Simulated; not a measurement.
# Charge state −1 of Ca_La in LaVO4 (I4_1/amd), part 2 of 2

Wanted: the geometry of Ca_La at charge −1 in LaVO4 (I4_1/amd), and the states that it brings. We take a cell of 24 host atoms with 1 La taken out and 1 Ca put in.

Plane-wave PAW DFT, LDA; relaxation and single points of a defect supercell at fixed charge in a uniform background.

So far: Starting point; Relaxing the atoms, LDA.

## Step 3: Single point on the relaxed structure

Level of this step: plane-wave PAW DFT, LDA; single point of a charged defect supercell on the structure relaxed with LDA; PAW set soft_1.

The relaxed structure is kept and the sampling changed to a 2×2×2 shifted mesh. This run also reports how far each state near the gap is spread.

The sampling is now a 2×2×2 shifted mesh.

Input file qm1.point/input.yaml:

```yaml
crystal:
  checkpoint: "../qm1.relax.run"
  host: checkpoint
total_charge: -1
basis:
  ecutwfc: 420
  xc_grid: 2
hamiltonian:
  xc: lda
  pseudopotentials: { kind: paw, paw: { folder: soft_1 }, xc_functional: pbe }
kpoints:
  mp_grid: { grid: [2, 2, 2], shift: [0.5, 0.5, 0.5] }
scf:
  occupations: { method: fermi_dirac, width: 0.01 }
  max_iter: 80
output:
  forces: true
  eigenvalues: true
  charged_corrections:
    epsilon: [3.93, 3.93, 4.89]
    static_epsilon: [10.92, 10.92, 15.62]
    defect_position: [0.5, 0.5, 0.5]
  eigenstates: { localisation: true }
  populations: true
  band_densities: [{ bands: [v1, v1] }, { bands: [c1, c1] }]
  write_density: true
  write_potential: true
  volumetric_format: npy
  elf: true
checkpoint:
  write: "../qm1.point.run"
  compress: false
  write_wavefunctions: false
  write_every: 100000
```

On the command line:

```
dft run input.yaml --threads 8 --pin off --max-ram 15073MiB --backend cpu --events-out ev --progress --plain --runs-dir out
```

Numbers of over 12 decimals in the logs are rounded to 6 here.

Output:

```text
[...]
crystal.checkpoint: the structure is that of <dir>, a `relax` run, at its step 7: its result, under lda at a charge of -1 e; 24 atoms read, 0 with a starting moment; no density is read with it (checkpoint.read); crystal.structure_sha256 for this input is
La: projections on atomic orbitals take those of the free atom [Kr 4d10] 4f0 5s2 5p6 5d1 6s2, of charge +0.00 (hamiltonian.pseudopotentials.projection_atoms); the dataset's partial waves leave at most 1.9e-5 of an orbital's norm unspanned inside its sphere
[...]
Crystal: 24 atoms, lattice volume = 348.449 Å³
Basis set: ecut = 420 eV, 6893 PW (Γ), exchange–correlation on 100×100×90 points (8 copies of the dense FFT grid, shifted against one another)
Bands: 120, of which v1, the nominal top of the filled ones, is band 96 counted from 1 (95 counted from 0)
Symmetry: 1 space group operations
[...]
k-points: 4 of 8 (time reversal used)
[...]
SCF iter   1: F=—  HF=-40355.180459 eV  |F-HF|=—  |Δ(HF+E_count)|=         —  Δρ=5.38e-2  dr2=1.43e1  ethr=3.10e-3  ⟨swp⟩=7.0  Hψ=1726  notcnv=0
[...]
SCF iter  11: F=-40350.962444 eV  HF=-40350.962444 eV  |F-HF|=6.44e-8  |Δ(HF+E_count)|=   1.54e-9  Δρ=4.64e-6  dr2=7.76e-8  ethr=5.21e-11  ⟨swp⟩=23.0  Hψ=4025  notcnv=0
SCF 1 converged in 11 iterations: F = -40350.962444 eV  dr2 = 7.76e-8
[...]
SCF converged after 11 iterations
Free energy (F): -40350.962444 eV
[...]
Internal energy: -40350.962444 eV  (E = F + TS)
E sigma→0 (E₀):  -40350.962444 eV
Fermi energy:    7.111370 eV
[...]
--- Forces (eV/Å), atoms counted from 1 ---
  atom   1  La     0.00401467    -0.00759990     0.00180378
  atom   2  Ca     0.00184155    -0.00499607    -0.00228943
  [... 5 atoms left out ...]
  atom   8  V      0.04210434    -0.04001192    -0.00429699
  [... 1 atom left out ...]
  atom  10  O     -0.01532808     0.01208887    -0.02489632
  [... 1 atom left out ...]
  atom  12  O      0.01477905    -0.00963451     0.02799147
  atom  13  O      0.01479071    -0.01382623    -0.02694661
  [... 2 atoms left out ...]
  atom  16  O     -0.00120801     0.01317354     0.02902042
  [... 1 atom left out ...]
  atom  18  O     -0.00831916     0.00412305    -0.02381066
  [... 1 atom left out ...]
  atom  20  O      0.01425424    -0.01864024     0.02746759
  [... 1 atom left out ...]
  atom  22  O      0.01108587    -0.01837145    -0.02587253
  atom  23  O     -0.01398487     0.01525617     0.02754431
  [... 1 atom left out ...]
  max |Σ_I F_I| component: 8.87e-6 eV/Å
[...]
F Makov-Payne    = n/a  (the rows are of the electrons' constant alone; dft place-levels tells what screens the charge)
[...]
--- Band table (eV) ---
[...]
[... further k-points left out ...]
--- Löwdin populations: 24 sites ---
  site symbol       q [e]
     0     La     10.2130
     1     Ca      8.2915
  [... 5 atoms left out ...]
     7      V     11.6399
  [... 1 atom left out ...]
     9      O      6.6649
  [... 1 atom left out ...]
    11      O      6.6648
    12      O      6.6641
  [... 2 atoms left out ...]
    15      O      6.6684
  [... 1 atom left out ...]
    17      O      6.6681
  [... 1 atom left out ...]
    19      O      6.6642
  [... 1 atom left out ...]
    21      O      6.6646
    22      O      6.6645
  [... 1 atom left out ...]
  spilling = 0.004313 (of n_electrons = 192.000000)
--- Band densities, each state counted as filled ---
  window                                       electrons  max residual (eV)  cut levels
  bands: [v1, v1]                               2.000000             1.0e-9           0
  bands: [c1, c1]                               2.000000             3.3e-4           0
```

It took 5.7 s on 8 threads of Arm Neoverse V2, shared host; peak memory 1.1 GiB; 41 s of CPU time.

The column dr2 measures how far the density is from self-consistency, as an energy; F and HF (Harris–Foulkes) agree once it is small.

Under LDA at a 2×2×2 shifted mesh the largest force component on this structure is 0.06 eV/Å.

States next to the filling edge at the first k-point, on the run's own zero (eigenstates.tsv). The participation number counts the atoms that a state is spread over, of 24; bands count from 0.

```csv
spin,band,energy (eV),occupation,participation,largest share on,share
both,90,4.974,2.00,11.0,O12,0.14
both,91,5.003,2.00,15.1,O13,0.09
both,92,5.105,2.00,12.7,O13,0.13
both,93,5.363,2.00,7.3,O16,0.22
both,94,5.380,2.00,8.2,O18,0.18
both,95,5.427,2.00,7.6,O10,0.20
both,96,8.798,0.00,4.9,V7,0.42
both,97,9.072,0.00,2.6,V7,0.61
both,98,9.275,0.00,8.7,V5,0.19
both,99,9.320,0.00,5.6,V5,0.29
both,100,9.367,0.00,5.6,V6,0.29
```

Under LDA at the first k-point of a 2×2×2 shifted mesh, the highest filled state is spread over 8 of 24 atoms, and the lowest empty one, 3.37 eV above it, is spread over 5 of 24 atoms.

Valence electrons by atom (Löwdin), nearest atoms first, with the excess over far atoms of the same element, which can also hold differences between inequivalent host sites (the log counts sites from 0):

| atom | distance from the centre (Å) | electrons | excess |
| --- | --- | --- | --- |
| Ca2 | 0.01 | 8.292 | - |
| O22 | 2.41 | 6.665 | 0.116 |
| O12 | 2.42 | 6.665 | 0.116 |
| O13 | 2.42 | 6.664 | 0.115 |
| O20 | 2.43 | 6.664 | 0.115 |
| O16 | 2.51 | 6.668 | 0.120 |
| O18 | 2.52 | 6.668 | 0.119 |
| O10 | 2.54 | 6.665 | 0.116 |

Smooth density of the highest filled band in the ac plane at fractional y = 0.500, through the centre, with atoms of Ca and La and V and O within 0.45 Å of it.

Ten steps, logarithmic in the rise over the least value, from '_' (0.00 Å⁻³) to '@' (0.33 Å⁻³), each cell a mean:
```
__________________________________________
__________________________________________
__________________________________________
__________________________________________
__________________________________________
________..______________________....______
____..==++::__________________..--++--____
____::++++::____________________--**==..__
____..--::______________________..--::____
__________________________________________
__________________________________________
__________________________________________
____________......________....____________
..________..++++::______..==**--..________
________..==@@@@--..____::##@@##::________
________..==%%%%::______..++%%**::________
__________..--::..________..::::..________
__________________________________________
```
Columns run along a (7.4 Å), rows up along c (6.4 Å). Atoms in or near the plane, at fractional coordinates: Ca at (0.50, 0.50), La at (0.00, 0.25), V at (0.00, 0.75), V at (0.50, 0.00), O at (0.82, 0.58), O at (0.18, 0.58), O at (0.68, 0.17), O at (0.32, 0.16).

Smooth density of the lowest empty band in the ac plane at fractional y = 0.500, through the centre, with atoms of Ca and La and V and O within 0.45 Å of it.

Ten steps, logarithmic in the rise over the least value, from '0' (0.00 Å⁻³) to '9' (0.20 Å⁻³), each cell a mean:
```
122211122576422111221
122211122233222112222
222211122222221112222
873211111111111112258
984211111111111111269
652211111111111111236
012332111111111223221
112442211222211234321
112222212222211222221
111211112222211112211
122111111122111111222
222211111111111111222
432211111111111112234
443222222111222222234
332222332222223222233
222222222222222222222
122211112455321111222
112111122687521111221
```
Columns run along a (7.4 Å), rows up along c (6.4 Å). Atoms in or near the plane, at fractional coordinates: Ca at (0.50, 0.50), La at (0.00, 0.25), V at (0.00, 0.75), V at (0.50, 0.00), O at (0.82, 0.58), O at (0.18, 0.58), O at (0.68, 0.17), O at (0.32, 0.16).

Valence density in the ac plane at fractional y = 0.500, through the centre, with atoms of Ca and La and V and O within 0.45 Å of it. It is the smooth field of the valence electrons, not physical close to the nuclei.

Ten even steps from '_' (0 e/Å³) to '@' (14 e/Å³), each cell a mean:
```
__________________--##**..________________
__________________..::..__________________
::..____________________________________..
##--__________________________________..++
@@==..________________________________::##
++::......________________________......--
____..----..____________________::==::..__
____..====..______..::::..______--++--..__
______::::________::==--..______..::..____
__________________::----..________________
____________________....__________________
..______________________________________..
....__________________________________....
....________::::__________..::..______....
....______..====..________--++--________..
__________..----..________::--::__________
____________....__::==--......____________
__________________==@@%%::________________
```
Columns run along a (7.4 Å), rows up along c (6.4 Å). Atoms in or near the plane, at fractional coordinates: Ca at (0.50, 0.50), La at (0.00, 0.25), V at (0.00, 0.75), V at (0.50, 0.00), O at (0.82, 0.58), O at (0.18, 0.58), O at (0.68, 0.17), O at (0.32, 0.16).

## Step 4: Single point

The energy is taken again at a 2×2×2 shifted mesh, on the same structure.

Input file qm1.s4/input.yaml:

```yaml
crystal:
  checkpoint: "../qm1.relax.run"
  host: checkpoint
total_charge: -1
basis:
  ecutwfc: 420
  xc_grid: 2
hamiltonian:
  xc: lda
  pseudopotentials: { kind: paw, paw: { folder: soft_1 }, xc_functional: pbe }
kpoints:
  mp_grid: { grid: [2, 2, 2], shift: [0.5, 0.5, 0.5] }
scf:
  occupations: { method: fermi_dirac, width: 0.01 }
  max_iter: 80
  eigensolver: { kind: davidson }
output:
  forces: true
  eigenvalues: true
  charged_corrections:
    epsilon: [3.93, 3.93, 4.89]
    static_epsilon: [10.92, 10.92, 15.62]
    defect_position: [0.5, 0.5, 0.5]
checkpoint:
  write: "../qm1.s4.run"
  compress: false
  write_wavefunctions: false
  write_every: 100000
```

Output:

```text
[...]
Crystal: 24 atoms, lattice volume = 348.449 Å³
Basis set: ecut = 420 eV, 6893 PW (Γ), exchange–correlation on 100×100×90 points (8 copies of the dense FFT grid, shifted against one another)
Bands: 120, of which v1, the nominal top of the filled ones, is band 96 counted from 1 (95 counted from 0)
Symmetry: 1 space group operations
[...]
k-points: 4 of 8 (time reversal used)
[...]
SCF iter   1: F=—  HF=-40354.081247 eV  |F-HF|=—  |Δ(HF+E_count)|=         —  Δρ=5.10e-2  dr2=1.31e1  ethr=1.00e-1  ⟨swp⟩=3.0  Hψ=1361  notcnv=0
[...]
SCF iter   5: F=—  HF=-40350.964920 eV  |F-HF|=—  |Δ(HF+E_count)|=   3.61e-3  Δρ=2.28e-3  dr2=1.55e-2  ethr=3.93e-5  ⟨swp⟩=5.0  Hψ=1318  notcnv=0  defer=44
[...]
Internal energy: -40350.962444 eV  (E = F + TS)
E sigma→0 (E₀):  -40350.962444 eV
Fermi energy:    7.111395 eV
[...]
--- Forces (eV/Å), atoms counted from 1 ---
  atom   1  La     0.00401657    -0.00759851     0.00180260
  atom   2  Ca     0.00183520    -0.00498835    -0.00228753
  [... 5 atoms left out ...]
  atom   8  V      0.04210361    -0.04001191    -0.00429765
  [... 1 atom left out ...]
  atom  10  O     -0.01532749     0.01215892    -0.02492837
  [... 1 atom left out ...]
  atom  12  O      0.01480159    -0.00963477     0.02800042
  atom  13  O      0.01477228    -0.01382674    -0.02694414
  [... 2 atoms left out ...]
  atom  16  O     -0.00120764     0.01310221     0.02898531
  [... 1 atom left out ...]
  atom  18  O     -0.00824932     0.00412273    -0.02377756
  [... 1 atom left out ...]
  atom  20  O      0.01425520    -0.01862599     0.02746797
  [... 1 atom left out ...]
  atom  22  O      0.01108660    -0.01838907    -0.02587775
  atom  23  O     -0.01405489     0.01525581     0.02757639
  [... 1 atom left out ...]
  max |Σ_I F_I| component: 7.22e-6 eV/Å
[...]
--- Band table (eV) ---
[...]
[... further k-points left out ...]
[key lines of the parts left out:]
SCF converged after 12 iterations
Free energy (F): -40350.962444 eV
```

Run time: 8.2 s. Hardware: 8 threads; peak memory 1.2 GiB.

Under LDA at a 2×2×2 shifted mesh the largest force component on this structure is 0.06 eV/Å. Filled and empty levels lie 3.37 eV apart.

## Step 5: Single point

The energy is taken again at a 2×2×2 shifted mesh, on the same structure.

qm1.s5/input.yaml, as its differences from qm1.s4/input.yaml of step 4:

```diff
@@ -15,3 +15,3 @@
   max_iter: 80
-  eigensolver: { kind: davidson }
+  mixing: { algorithm: broyden }
 output:
@@ -24,3 +24,3 @@
 checkpoint:
-  write: "../qm1.s4.run"
+  write: "../qm1.s5.run"
   compress: false
```

Output:

```text
[...]
Crystal: 24 atoms, lattice volume = 348.449 Å³
Basis set: ecut = 420 eV, 6893 PW (Γ), exchange–correlation on 100×100×90 points (8 copies of the dense FFT grid, shifted against one another)
Bands: 120, of which v1, the nominal top of the filled ones, is band 96 counted from 1 (95 counted from 0)
Symmetry: 1 space group operations
[...]
k-points: 4 of 8 (time reversal used)
[...]
SCF iter   1: F=—  HF=-40355.180459 eV  |F-HF|=—  |Δ(HF+E_count)|=         —  Δρ=5.38e-2  dr2=1.43e1  ethr=3.10e-3  ⟨swp⟩=7.0  Hψ=1726  notcnv=0
[...]
SCF iter  15: F=-40350.962444 eV  HF=-40350.962444 eV  |F-HF|=1.80e-8  |Δ(HF+E_count)|=   2.09e-8  Δρ=3.70e-6  dr2=5.31e-8  ethr=5.21e-11  ⟨swp⟩=19.0  Hψ=2428  notcnv=0
SCF 1 converged in 15 iterations: F = -40350.962444 eV  dr2 = 5.31e-8
[...]
SCF converged after 15 iterations
Stability not checked: this state was not tested for a lower state beside it, because the mixer in use, unlike msr1, does not test its closes by its own steps (another_mixer; see scf.mixing.algorithm and scf.lower_state_search)
Free energy (F): -40350.962444 eV
[...]
Internal energy: -40350.962444 eV  (E = F + TS)
E sigma→0 (E₀):  -40350.962444 eV
Fermi energy:    7.111386 eV
[...]
--- Forces (eV/Å), atoms counted from 1 ---
  atom   1  La     0.00401559    -0.00760010     0.00180342
  atom   2  Ca     0.00183538    -0.00499402    -0.00228827
  [... 5 atoms left out ...]
  atom   8  V      0.04210717    -0.04001575    -0.00429749
  [... 1 atom left out ...]
  atom  10  O     -0.01532785     0.01215869    -0.02493642
  [... 1 atom left out ...]
  atom  12  O      0.01477253    -0.00963482     0.02797122
  atom  13  O      0.01480504    -0.01382653    -0.02697561
  [... 2 atoms left out ...]
  atom  16  O     -0.00120789     0.01310028     0.02897460
  [... 1 atom left out ...]
  atom  18  O     -0.00824655     0.00412326    -0.02376570
  [... 1 atom left out ...]
  atom  20  O      0.01425470    -0.01865327     0.02749480
  [... 1 atom left out ...]
  atom  22  O      0.01108642    -0.01836366    -0.02585101
  atom  23  O     -0.01405425     0.01525643     0.02758414
  [... 1 atom left out ...]
  max |Σ_I F_I| component: 8.57e-6 eV/Å
[...]
--- Band table (eV) ---
[...]
[... further k-points left out ...]
```

Wall time 6 s (8 threads); peak memory 1.1 GiB; 43 s of CPU time.

Under LDA at a 2×2×2 shifted mesh the largest force component on this structure is 0.06 eV/Å. Filled and empty levels lie 3.37 eV apart.

## Step 6: A series in threads

qm1.s0/input.yaml, as its differences from qm1.s5/input.yaml of step 5:

```diff
@@ -15,3 +15,2 @@
   max_iter: 80
-  mixing: { algorithm: broyden }
 output:
@@ -24,3 +23,3 @@
 checkpoint:
-  write: "../qm1.s5.run"
+  write: "../qm1.s0.run"
   compress: false
```

Single points on the same structure, on Arm Neoverse V2, shared host:

| setting | threads | energy less the last (eV) | largest force (eV/Å) | SCF cycles | time | peak memory (GiB) |
| --- | --- | --- | --- | --- | --- | --- |
| 1 | 1 | 0.0000 | 0.056 | 11 | 33 s | 0.62 |
| 2 | 2 | 0.0000 | 0.056 | 11 | 17 s | 0.76 |
| 4 | 4 | 0.0000 | 0.056 | 11 | 9.6 s | 1.0 |
| 8 | 8 | 0.0000 | 0.056 | 11 | 5.2 s | 1.1 |

From the caveats of place-levels on the LDA run of this state at a 2×2×2 shifted mesh, each cut to its opening words:

- charge −1: it parts from the run at its places by a charge that spreads by about 1.8 Å along one vector (1.1 Å or more is wide), by its potential at epsilon [3.93, 3.93, [...]
- charge −1: its alignment with the host at atomic sites is doubtful: the mean over the far sites moves by -0.2889 eV from their farther parts to their nearer, more than [...]
- charge −1: its displacements don't fall off away from the defect: farther atoms stand 0.016 Å off the host's places

## Step 7: Outcome

```json
{
  "charge": "−1",
  "total moment": "none, the run has no spin polarisation",
  "energy gained in the first finished relaxation of this state as set up": "0.22 eV, from the randomly displaced start",
  "largest displacement from the ideal sites": "0.03 Å",
  "neighbours of Ca2": "O 2.42, O 2.42, O 2.42, O 2.42, O 2.52, O 2.52, O 2.53, O 2.54 Å",
  "move of Ca2 off its site": "0.00 Å",
  "highest filled state at the first k-point": "spread over 8 of 24 atoms",
  "lowest empty state at the first k-point": "3.37 eV above it, spread over 5 of 24 atoms"
}
```

At charge −1 the cell relaxes by 0.22 eV from its start (a figure that depends in part on that start) in its first finished relaxation; after the last one (LDA) atoms stand up to 0.03 Å from the ideal sites; at the first k-point the highest filled state is spread over 8 of 24 atoms and the lowest empty one lies 3.37 eV above it. place-levels (LDA) holds charge −1 at 0 μB, and puts (0/−1) at 0.16 eV above the valence top, with a gap of 3.02 eV. The energy fell by 0.223 eV from the randomly displaced start; against the sites as typed, O23 ends farthest off, by 0.03 Å, once the mean shift is taken out. Against a neutral run at the same places, place-levels reads the difference in charge as wide (1.76 Å where it is widest against the cell, wide from 1.12 Å); the carrier so read can be that of either run. What this leaves open: the images are only 6.4 Å apart; LDA makes the gap too small and tends to spread out bound carriers; spin–orbit coupling, which can matter with heavy atoms, is left out.

[Logs are printed without paths, hosts, clocks, repeated set-up lines and the standing remarks that a program may print on its own settings, such as how far it seeks lower states.]

[Hosts, paths, dates, database ids (printed as entryN), source tags and the programs' standing remarks are cut or masked in the printed files.]

[A defect's name tells the site on which it was built; relaxed atoms can leave that site.]

[For some hosts the program warned that the k-mesh of the response run may be too coarse for force constants and the static dielectric constant; such warnings are not shown here.]
